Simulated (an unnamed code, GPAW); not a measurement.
**Accuracy in the optics of TiMn3P (model structure)**

Settings are changed, step by step, from a base run on TiMn3P (model structure). The cell was made here by substitution or stacking, whether or not such a phase is known. It was built so: All N replaced by P and Sn replaced by Ti in the Pm-3m structure of Mn3SnN. The cell is first relaxed with the unnamed code.

Calculated with GPAW 26.7.0; DFT, revPBE, plane-wave PAW (GPAW data sets), scalar-relativistic, RPA, optical limit.

**1. Set-up**

It takes space group Pm-3m (No. 221, cubic). The conventional cell has a = 4.392 Å, b = 4.392 Å, c = 4.392 Å, α = 90.00°, β = 90.00°, γ = 90.00°. Nearest to Mn lie 2 P at 2.20 Å and 4 Ti at 3.11 Å and 8 Mn at 3.11 Å. Ti has 12 Mn at 3.11 Å nearest. P has 6 Mn at 2.20 Å nearest. All N replaced by P and Sn replaced by Ti in the Pm-3m structure of Mn3SnN. Farther neighbours are not listed.

**2. Relaxation**

The structure was built or cut out here, so it is relaxed before any spectrum is computed.

This step: DFT, revPBE, plane-wave PAW, default files, scalar-relativistic, relaxation (unnamed code).

File input.yaml:

```yaml
crystal:
  lattice:
    - [4.39218182, 0.0, 0.0]
    - [0.0, 4.39218182, 0.0]
    - [0.0, 0.0, 4.39218182]
  atoms:
    - { symbol: Mn, position: [0.5, 0.5, 0.0], spin: 4.0 }
    - { symbol: Mn, position: [0.5, 0.0, 0.5], spin: 4.0 }
    - { symbol: Mn, position: [0.0, 0.5, 0.5], spin: 4.0 }
    - { symbol: Ti, position: [0.0, 0.0, 0.0], spin: 1.0 }
    - { symbol: P, position: [0.5, 0.5, 0.5] }
magnetization:
  spin_polarized: true
kpoints:
  mp_grid: { grid: [5, 5, 5] }
scf:
  occupations: { method: fermi_dirac, width: 0.05 }
hamiltonian:
  xc: revpbe
output:
  forces: true
  stress: true
  write_density: true
  write_potential: true
  elf: true
  volumetric_format: npy
relax:
  f_tol: 0.02
  max_steps: 50
  cell: {}
```

Command:

```bash
$ dft run input.yaml --threads 1 --pin off --max-ram 4096MiB --backend cpu --events-out ev --progress --plain --runs-dir out
```

Numbers of over 12 decimals in the logs are rounded to 6 here.

Output:

```text
Engine: dft, aarch64-unknown-linux-gnu
Pseudopotentials: kind: paw
Pseudopotential: Mn, paw, valence charge 15, recommended cutoff 420 eV (normal), Mn.paw
Pseudopotential: Ti, paw, valence charge 12, recommended cutoff 420 eV (normal), Ti.paw
Pseudopotential: P, paw, valence charge 5, recommended cutoff 420 eV (normal), P.paw
Functional definition: revPBE
[...]
cell:  # Å, volume = 80.1651 Å³
    - [4.311831, 0, 0]
    - [0, 4.311831, 0]
    - [0, 0, 4.311831]
  atoms:
    - { symbol: Mn, position: [0.500000, 0.500000, 0] }
    - { symbol: Mn, position: [0.500000, 0, 0.500000] }
    - { symbol: Mn, position: [0, 0.500000, 0.500000] }
    - { symbol: Ti, position: [0, 0, 0] }
    - { symbol: P, position: [0.500000, 0.500000, 0.500000] }
[key lines of the parts left out:]
SCF converged after 10 iterations
Magnetization: 6.6629 μB (34.3315 up, 27.6685 down)
Free energy (F): -14966.793388 eV
Fermi energy:    12.619790 eV
P = ⅓ Tr σ = 0.0073 GPa (0.073 kbar)
```

Elapsed: 40 s, on 1 thread of Arm Neoverse V2, shared host; peak memory 0.41 GiB.

The steps of the relaxation:

```
step  energy less that of the first step (eV)  largest force component (eV/Å)  pressure (GPa)  volume (Å³)
   1                                   0.0000                          0.0000           -3.84        84.73
   2                                  -0.0458                          0.0000           -2.31        82.43
   3                                  -0.0605                          0.0000            1.16        79.19
   4                                  -0.0637                          0.0000           -0.09        80.24
   5                                  -0.0637                          0.0000            0.00        80.17
  6*                                  -0.0622                          0.0000            0.01        80.17
```

Relaxation steps marked * repeat the geometry before them on a plane-wave basis chosen anew for their cell, so energy and pressure can jump there.

Forces are held to the 48 operations that the run works with; a distortion that breaks them can't arise in this run.

```
conventional cell, symmetrised  before  after  change
                         a (Å)   4.392  4.312  -1.8 %
                         b (Å)   4.392  4.312  -1.8 %
                         c (Å)   4.392  4.312  -1.8 %
              volume (Å³/atom)   16.95  16.03  -5.4 %
```

The relaxed structure:

```cif
data_structure
_symmetry_space_group_name_H-M 'P 1'
_symmetry_Int_Tables_number 1
_cell_length_a 4.3118
_cell_length_b 4.3118
_cell_length_c 4.3118
_cell_angle_alpha 90.000
_cell_angle_beta 90.000
_cell_angle_gamma 90.000
_cell_volume 80.17
loop_
_atom_site_label
_atom_site_type_symbol
_atom_site_fract_x
_atom_site_fract_y
_atom_site_fract_z
_atom_site_occupancy
Mn1 Mn 0.50000 0.50000 0.00000 1
Mn2 Mn 0.50000 0.00000 0.50000 1
Mn3 Mn 0.00000 0.50000 0.50000 1
Ti4 Ti 0.00000 0.00000 0.00000 1
P5 P 0.50000 0.50000 0.50000 1
```

The relaxation ends with a pressure of 0.01 GPa.

**3. Ground state**

The self-consistent density comes first; it also tells whether there is a gap, which decides the occupations and the need for a Drude term.

This step: DFT, revPBE, plane-wave PAW (GPAW data sets), scalar-relativistic, ground state (GPAW 26.7.0).

File gs.py:

```python
from ase import Atoms
from ase.dft.bandgap import bandgap
from gpaw import GPAW, PW, FermiDirac

atoms = Atoms(['Mn', 'Mn', 'Mn', 'Ti', 'P'],
              cell=[[4.31183097, 0.00000000, 0.00000000],
                    [0.00000000, 4.31183097, 0.00000000],
                    [0.00000000, 0.00000000, 4.31183097]],
              scaled_positions=[[0.50000000, 0.50000000, 1.00000000],
                                [0.50000000, 1.00000000, 0.50000000],
                                [1.00000000, 0.50000000, 0.50000000],
                                [0.00000000, 0.00000000, 1.00000000],
                                [0.50000000, 0.50000000, 0.50000000]],
              pbc=[True, True, True])
atoms.set_initial_magnetic_moments([4.0, 4.0, 4.0, 1.0, 0.0])
atoms.calc = GPAW(mode=PW(450), xc='revPBE', kpts={'size': (5, 5, 5), 'gamma': True},
                  occupations=FermiDirac(0.05), maxiter=150, txt='gs.txt')
print('energy (eV)', atoms.get_potential_energy())
print('Fermi level (eV)', atoms.calc.get_fermi_level())
print('valence electrons', atoms.calc.get_number_of_electrons())
print('gap (eV)', bandgap(atoms.calc, output=None)[0])
print('direct gap (eV)', bandgap(atoms.calc, direct=True, output=None)[0])
print('moments', atoms.get_magnetic_moments().round(3).tolist())
atoms.calc.write('gs.gpw')
```

Command:

```bash
$ OMP_NUM_THREADS=1 python gs.py
```

Output:

```text
__  _  _
 | _ |_)|_||  |
 |__||  | ||/\| - 26.7.0

Versions:
  Python: 3.12.14
  ASE:    3.29.0
  Numpy:  2.5.5
  Scipy:  1.18.1
  Libxc:  7.0.0

Input parameters:
  mode=PW(ecut=450.000000),
  kpts=MonkhorstPack(size=(5, 5, 5), gamma=True),
  maxiter=150,
  occupations=Occupations(name='fermi-dirac', width=0.05, fixmagmom=False),
  xc=XC(name='revPBE')

Diagonalizing LCAO Hamiltonian
Converting LCAO to pw mode
[...]
|         37 |         9.781 |     0.000 |         9.750 |     0.000 |
|        ... |               |           |               |           |
|         48 |        16.186 |     0.000 |        16.723 |     0.000 |

No gap
No difference between direct/indirect transitions

--- standard output ---
energy (eV) -38.710456
Fermi level (eV) 7.481402
valence electrons 62.0
gap (eV) 0.0
direct gap (eV) 0.0
moments [2.774, 2.774, 2.774, -1.13, -0.1]
[key lines of the parts left out:]
Converged in 15 steps
Free energy:     -38.721810
dipole moment: (-23.324142, -23.324142, -23.324142)  # |e|*Ang
```

This step gave:

```
energy       : -38.71 eV
Fermi energy : 7.481 eV
electrons    : 62
site moments : 2.774, 2.774, 2.774, -1.13, -0.1 μB
```

There are states at the Fermi level within the smearing, so the occupations stay smeared and the carriers get a Drude term.

**4. Bands for the response**

At the fixed density, many empty bands are solved on the mesh of the response, since the spectrum sums over them.

This step: DFT, revPBE, plane-wave PAW (GPAW data sets), scalar-relativistic, bands at fixed density (GPAW 26.7.0).

File nscf.py:

```python
from ase.dft.bandgap import bandgap
from gpaw import GPAW, FermiDirac

calc = GPAW('gs.gpw').fixed_density(kpts={'size': (8, 8, 8), 'gamma': True}, nbands=65, convergence={'bands': 59},
                                    occupations=FermiDirac(0.05), txt='nscf.txt')
print('gap (eV)', bandgap(calc, output=None)[0])
print('direct gap (eV)', bandgap(calc, direct=True, output=None)[0])
print('top band over the Fermi level (eV)', min(calc.get_eigenvalues(kpt=k)[58] for k in range(len(calc.get_ibz_k_points()))) - calc.get_fermi_level())
calc.write('full.gpw', mode='all')
```

Command:

```bash
$ OMP_NUM_THREADS=1 python nscf.py
```

Output:

```text
Diagonalizing LCAO Hamiltonian
Converting LCAO to pw mode
convergence criteria:
- Maximum integral of absolute [eigenst]ate change: 4e-08 eV^2 / valence electron
maximum number of iterations: 150

SCF iterations
|iter     |      energy | eigst |  dens |  magmom |
|iter:   1||             | +2.00 |       |  +6.6436|
|iter:   2||             | +1.09 |       |  +6.6436|
|iter:   3||             | -0.15 |       |  +6.6436|
[...]
|iter:   9||             | -6.19 |       |  +6.6436|
|iter:  10||             | -7.06 |       |  +6.6436|
|iter:  11||             | -7.79c|       |  +6.6436|
SCF steps: 11
  __  _  _
 | _ |_)|_||  |
 |__||  | ||/\| - 26.7.0

Versions:
  Python: 3.12.14
  ASE:    3.29.0
  Numpy:  2.5.5
  Scipy:  1.18.1
  Libxc:  7.0.0

Input parameters:
  mode=PW(ecut=450.000000),
  convergence={'bands': 59},
  gpts=array([24, 24, 24]),
  kpts=MonkhorstPack(size=(8, 8, 8), gamma=True),
  maxiter=150,
  nbands=65,
  occupations=Occupations(name='fermi-dirac', width=0.05, fixmagmom=False),
  parallel={},
  xc=XC(name='revPBE')

--- standard output ---
gap (eV) 0.0
direct gap (eV) 0.0
top band over the Fermi level (eV) 15.719420
```

**5. Dielectric function, RPA**

Transitions between filled and empty bands, summed over the zone, give the optical response, so mesh, band count and broadening shape it.

The induced potential is part of this response.

This step: DFT, revPBE, plane-wave PAW (GPAW data sets), scalar-relativistic, RPA, optical limit (GPAW 26.7.0).

File df.py:

```python
from gpaw.response.df import DielectricFunction

df = DielectricFunction('full.gpw', frequencies={'type': 'nonlinear', 'domega0': 0.03, 'omega2': 8},
                        ecut=50,
                        eta=0.1,
                        nbands=59,
                        rate=0.2,
                        txt='df.txt')
for direction in ['x']:
    df.get_dielectric_function(xc='RPA', direction=direction, filename=f'df_{direction}.csv')
```

Command:

```bash
$ OMP_NUM_THREADS=1 python df.py
```

Output:

```text
Using integrator: PointIntegrator
NonLinearFrequencyDescriptor(from 0.000 to 99.342 eV, 540 points)
Nonperiodic BCs:  [False False False]
Using integrator: PointIntegrator
NonLinearFrequencyDescriptor(from 0.000 to 99.342 eV, 540 points)
Nonperiodic BCs:  [False False False]
Using integrator: PointIntegrator

Calculating chi0 body with:
    Ground state adapter containing:
    Number of spins: 2
    Number of kpoints: 512
    Number of irreducible kpoints: 35
    Number of completely occupied states: 25
    Number of partially occupied states: 38

[...]
Integral kind: spectral function wings

Calculating drude chi0 with:
    Number of frequency points:540
    Plasma frequency decay rate: 0.2 eV

    Ground state adapter containing:
    Number of spins: 2
    Number of kpoints: 512
    Number of irreducible kpoints: 35
    Number of completely occupied states: 25
    Number of partially occupied states: 38

Symmetries of q_c:
    Direct symmetries (Uq -> q): 48
    Indirect symmetries (TUq -> q): 0
In total 48 allowed symmetries.

35 groups of equivalent kpoints. 93.1640625% reduction.

Integral kind: intraband
Plasma frequency:
[[2.43+0.j 0.  +0.j 0.  +0.j]
 [0.  +0.j 2.43+0.j 0.  +0.j]
 [0.  +0.j 0.  +0.j 2.43+0.j]]
```

Sum at mesh points, not converged in k. Table of Im ε, E ∥ x by photon energy; read off at these points:

```
photon energy (eV)  Im ε, E ∥ x
              1.00         25.7
              1.50         20.0
              2.00         16.3
              2.50         12.5
              2.94         13.1
              3.00         12.8
              3.50         8.80
              4.00         7.34
              4.50         6.19
              4.75         7.38
              5.00         6.97
              5.50         5.89
              6.00         6.08
              6.50         5.58
              7.00         4.98
              7.50         3.60
              8.00         3.18
              8.50         3.20
              9.00         3.33
              9.50         3.05
             10.00         2.29
             10.50         1.84
             11.00         1.53
             11.50         1.33
             12.00         1.76
             12.50         1.13
             13.00        0.929
             13.50        0.940
             14.00        0.763
             14.50        0.780
```

**6. Tetrahedron sum**

Tetrahedron integration interpolates energies linearly between mesh points.

Changes to df.py since step 5:

```diff
@@ -6,2 +6,3 @@
                         nbands=59,
+                        integrationmode='tetrahedron integration',
                         rate=0.2,
```

Command:

```bash
$ OMP_NUM_THREADS=1 python df.py
```

Output:

```text
Using integrator: TetrahedronIntegrator
NonLinearFrequencyDescriptor(from 0.000 to 99.342 eV, 540 points)
Nonperiodic BCs:  [False False False]
Using integrator: TetrahedronIntegrator
NonLinearFrequencyDescriptor(from 0.000 to 99.342 eV, 540 points)
Nonperiodic BCs:  [False False False]
Using integrator: TetrahedronIntegrator

Calculating chi0 body with:
    Ground state adapter containing:
    Number of spins: 2
    Number of kpoints: 512
    Number of irreducible kpoints: 35
    Number of completely occupied states: 25
    Number of partially occupied states: 38

[...]
In total 48 allowed symmetries.

35 groups of equivalent kpoints. 93.1640625% reduction.

Calculating drude chi0 with:
    Number of frequency points:540
    Plasma frequency decay rate: 0.2 eV

    Ground state adapter containing:
    Number of spins: 2
    Number of kpoints: 512
    Number of irreducible kpoints: 35
    Number of completely occupied states: 25
    Number of partially occupied states: 38

Symmetries of q_c:
    Direct symmetries (Uq -> q): 48
    Indirect symmetries (TUq -> q): 0
In total 48 allowed symmetries.

35 groups of equivalent kpoints. 93.1640625% reduction.

Plasma frequency:
[[2.51+0.j 0.  +0.j 0.  +0.j]
 [0.  +0.j 2.51+0.j 0.  +0.j]
 [0.  +0.j 0.  +0.j 2.51+0.j]]
```

The tetrahedron sum gives smoother curves; where it departs from the point sum, at least one of the two isn't converged on this mesh.

The runs together. The Im ε by photon energy; read off at these points:

```
photon energy (eV)  base run  tetrahedron sum
              1.00      25.7             26.3
              1.50      20.0             20.3
              2.00      16.3             16.2
              2.50      12.5             12.8
              2.94      13.1             12.6
              3.00      12.8             12.7
              3.50      8.80             9.03
              4.00      7.34             7.46
              4.50      6.19             5.92
              4.75      7.38             6.78
              5.00      6.97             6.86
              5.50      5.89             5.91
              6.00      6.08             6.61
              6.50      5.58             6.13
              7.00      4.98             4.83
              7.50      3.60             3.80
              8.00      3.18             3.09
              8.50      3.20             3.08
              9.00      3.33             3.36
              9.50      3.05             2.95
             10.00      2.29             2.39
             10.50      1.84             1.97
             11.00      1.53             1.64
             11.50      1.33             1.46
             12.00      1.76             1.58
             12.50      1.13             1.19
             13.00     0.929             1.05
             13.50     0.940            0.987
             14.00     0.763            0.764
             14.50     0.780            0.791
```

(Continued in part 2 of 2.)

[Machine, clock and banner lines and Python warnings are left out of the logs.]

[Logs are printed without paths, hosts, clocks, repeated set-up lines and the standing remarks that a program may print on its own settings, such as how far it seeks lower states.]

[Hosts, paths, dates, database ids (printed as entryN), source tags and the programs' standing remarks are cut or masked in the printed files.]
